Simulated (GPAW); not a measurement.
Two runs on TePb (Fm-3m).

```xyz
2
Lattice="0.0000 3.2310 3.2310 3.2310 0.0000 3.2310 3.2310 3.2310 0.0000" Properties=species:S:1:pos:R:3 pbc="T T T"
Te    3.2310    3.2310    3.2310
Pb    0.0000    0.0000    0.0000
```

The cell and positions come from the Crystallography Open Database and are kept as given unless a step says otherwise. Spin-orbit coupling is left out unless a run names it.

The first (GPAW, G0W0 on PBE, PAW, 4×4×4 mesh, 281 bands, screening to 150 eV, Godby-Needs plasmon pole) moved the gap on the mesh from 0.69 eV to 0.84 eV.

**Question.** What gap does the second give (GPAW, G0W0 with rALDA vertex on PBE, PAW, 4×4×4 mesh, 130 bands, screening to 90 eV, Godby-Needs plasmon pole)?

0.83 eV, that is −0.01 eV from the first. 

These stock PAW sets were not made for GW; the filled d or f shell of Te lies in the frozen core, which bears on start and correction.

In the G0W0 with rALDA vertex run levels were corrected at 2 k points alone, so a gap called «on the mesh» is the least over those, and an edge elsewhere would be missed.

Measured cost of this study's runs, whether or not they are used above (GPAW, PBE, TePb, 2 atoms, k-mesh 4×4×4, cutoff 450 eV), all on 4 MPI ranks of Intel Xeon 6975P-C (Granite Rapids), shared host:

| run | bands | screening cutoff | frequencies | wall time |
| --- | --- | --- | --- | --- |
| states at fixed density | 291 | – | – | 6.8 s |
| GW | 281 | 150 eV | plasmon pole | 11 min |
| GW | 130 | 90 eV | plasmon pole | 97 s |

Each time is that of one step. Some steps read the files of earlier runs, which need not all be listed here.

[Paths, hosts, dates, memory and timing lines, banners, echoed tables and standing remarks are left out of the program output.]

[Logs are printed without paths, hosts, clocks, repeated set-up lines and the standing remarks that a program may print on its own settings, such as how far it seeks lower states.]

[Runs of the session that timed out or met a known fault of the program may be left out.]

[Hosts, paths, dates, database ids (printed as entryN), source tags and the programs' standing remarks are cut or masked in the printed files.]
